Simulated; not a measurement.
# Ewald energy of the pseudo-ions in hexagonal close-packed beryllium and its pressure, from the ion-sphere model

## What is wanted

A plane-wave calculation lists an Ewald term among the parts of its total energy. For beryllium a group may want its size without running the code, to check that the printed term fits the valence charge and the cell volume, and to see how strongly it pulls on the cell. The phase is the hexagonal close-packed metal, with two atoms in the cell.

## What the Ewald term contains

Let the pseudo-ions and valence electrons have the net number density of charge $\rho$, with Fourier coefficients $\rho_{\mathbf G}$ in a cell of volume $\Omega$. Their Coulomb energy per cell is

$$E_C=\frac{e^2}{4\pi\varepsilon_0}\,\frac{\Omega}{2}\sum_{\mathbf G}\frac{4\pi}{G^2}\,|\rho_{\mathbf G}|^2 ,$$

less the self-energy of the point ions. Split into ion-ion, ion-electron and electron-electron parts, each has a divergent term at $\mathbf G=0$. In a neutral cell these three terms stand in the ratio $\tfrac12:-1:\tfrac12$ and cancel, so the code drops them.

A uniform charge has only a $\mathbf G=0$ coefficient. The ion-ion sum without that term is therefore the energy of point ions in a uniform background of opposite charge. A pseudo-ion is not a point charge at short range; the finite remainder this leaves at $\mathbf G=0$ is counted with the ion-electron energy.

## The ion-sphere model

The one approximation is to replace the polyhedral cell around each ion by a sphere of the same volume:

$$V_a=\frac{4\pi}{3}r_s^3,\qquad n=\frac{3Z}{4\pi r_s^3},$$

where $n$ is the number density of background charge. Ion and background together are neutral and spherical, so by Gauss's law there is no field outside, and the spheres are taken not to interact.

The attraction between the ion and its background is

$$E_1=-\frac{Ze^2}{4\pi\varepsilon_0}\int_0^{r_s}\frac{n\,4\pi r^2}{r}\,dr=-\frac{Ze^2}{4\pi\varepsilon_0}\,2\pi n r_s^2=-\frac32\,\frac{Z^2e^2}{4\pi\varepsilon_0 r_s}.$$

For the self-energy, the background is built up shell by shell. The charge number inside $r$ is $Zr^3/r_s^3$, and the next shell adds $3Zr^2\,dr/r_s^3$:

$$E_2=\frac{e^2}{4\pi\varepsilon_0}\,\frac{3Z^2}{r_s^6}\int_0^{r_s}r^4\,dr=\frac35\,\frac{Z^2e^2}{4\pi\varepsilon_0 r_s}.$$

The sum is

$$E=E_1+E_2=-\frac{9}{10}\,\frac{Z^2e^2}{4\pi\varepsilon_0 r_s}.$$

Since $r_s\propto V_a^{1/3}$, the energy varies as $V_a^{-1/3}$ at fixed $Z$, and

$$P=-\frac{dE}{dV_a}=\frac{E}{3V_a}.$$

A negative $P$ means that the term pulls the crystal together.

## Working

| quantity | symbol | value | unit | origin |
| --- | --- | --- | --- | --- |
| volume an atom | $V_a$ | 7.8314 | Å³ | computed [1] |
| valence charge of the Be pseudo-ion | $Z$ | 2 | e | property of the data set used in the run |

[1] Computed: unnamed code, plane-wave PAW DFT, PBEsol; relaxation of a reference phase for chemical potentials; PAW set soft_1.

Constants: $e^2/4\pi\varepsilon_0$ = 14.4 eV Å; 160.22 GPa per eV/Å³.

The volume comes from a density-functional relaxation, whose starting structure goes back to an entry of the Crystallography Open Database.

The runs behind the computed values (settings):

| task | program | k mesh | cutoff | occupations | volume an atom (Å³) |
| --- | --- | --- | --- | --- | --- |
| relaxation | unnamed code | 19×19×11 | 420 eV | fermi-dirac 0.05 eV | 7.8310 |

The two printed volumes differ by 0.0004 Å³, which moves the energy by less than a thousandth of an electronvolt.

The sphere radius is

$$r_s=\left(\frac{3\times7.8314\ \text{Å}^3}{4\pi}\right)^{1/3}=1.2319\ \text{Å}.$$

The two energies are

$$E_1=-1.5\times2^2\times\frac{14.400\ \text{eV Å}}{1.2319\ \text{Å}}=-70.136\ \text{eV},$$

$$E_2=0.6\times2^2\times\frac{14.400\ \text{eV Å}}{1.2319\ \text{Å}}=28.054\ \text{eV},$$

and together

$$E=-70.136\ \text{eV}+28.054\ \text{eV}=-42.082\ \text{eV per atom}.$$

The pressure follows, with 1 eV/Å³ = 160.22 GPa:

$$P=\frac{-42.082\ \text{eV}}{3\times7.8314\ \text{Å}^3}\times160.22\ \frac{\text{GPa}}{\text{eV/Å}^3}=-287.0\ \text{GPa}.$$

## How good the sphere is

| quantity | estimate | reference | unit | estimate less reference |
| --- | --- | --- | --- | --- |
| electrostatic energy an atom, against the Ewald sum of the run | −42.082 | −41.878 (a) | eV | −0.20 (−0.5 %) |

(a) Full calculation, as in [1].

The reference is the lattice sum for the same charges at practically the same volume. The density functional enters it only through the geometry, so the comparison tests the replacement of the cell by a sphere and nothing else.

The estimate is too negative by 0.20 eV, or 0.5 %. The sign is required: the ion-sphere energy is the Lieb–Narnhofer lower bound for equal point charges in a uniform background. The size is also expected, since even an ideal close-packed lattice lies roughly half a per cent above the bound, its cell being nearly but not quite spherical. That accounts for almost all of the miss. Beryllium's axial ratio is below the ideal value, which adds a little more of the same sign.

Small as it is in relative terms, the error is far larger than the usual energy differences between crystal structures. The model also gives every structure the same energy at the same volume, so it can't rank them.

## The answer and its doubt

The Ewald term is about −42 eV per atom, and its pressure about −287 GPa. Under uniform scaling the exact lattice sum also varies as $V_a^{-1/3}$, so the pressure carries the same half per cent error, a little over 1 GPa.

For the real metal the volume matters more. If the computed volume is wrong by roughly 3 %, the energy shifts by about 1 % and the pressure by about 4 %, or some 10 GPa.

Neither number is a measurable property of beryllium. The term varies as $Z^2$, so a data set that also treated the two 1s electrons as valence would make it four times as large at the same volume. In a crystal at zero external pressure, the other energy terms balance the pull. The kinetic energy of the electrons pushes outward, and so normally does the short-range remainder of the ion-electron term; exchange and correlation pull inward as well.

## What would come next

For this term, the next step is the Ewald sum with the actual axial ratio. It raises the energy by the 0.20 eV found above and makes the pressure slightly less negative. After that, only the geometry is left to improve. Beryllium is a light atom, and including its zero-point motion in the relaxation would enlarge the cell, making both the energy and the pressure less negative again.

Measured cost: 4.6 s on 2 threads of Arm Neoverse V2, shared host (cell relaxation, PBEsol, Be, 2 atoms, k-mesh 19×19×11, cutoff 420 eV).
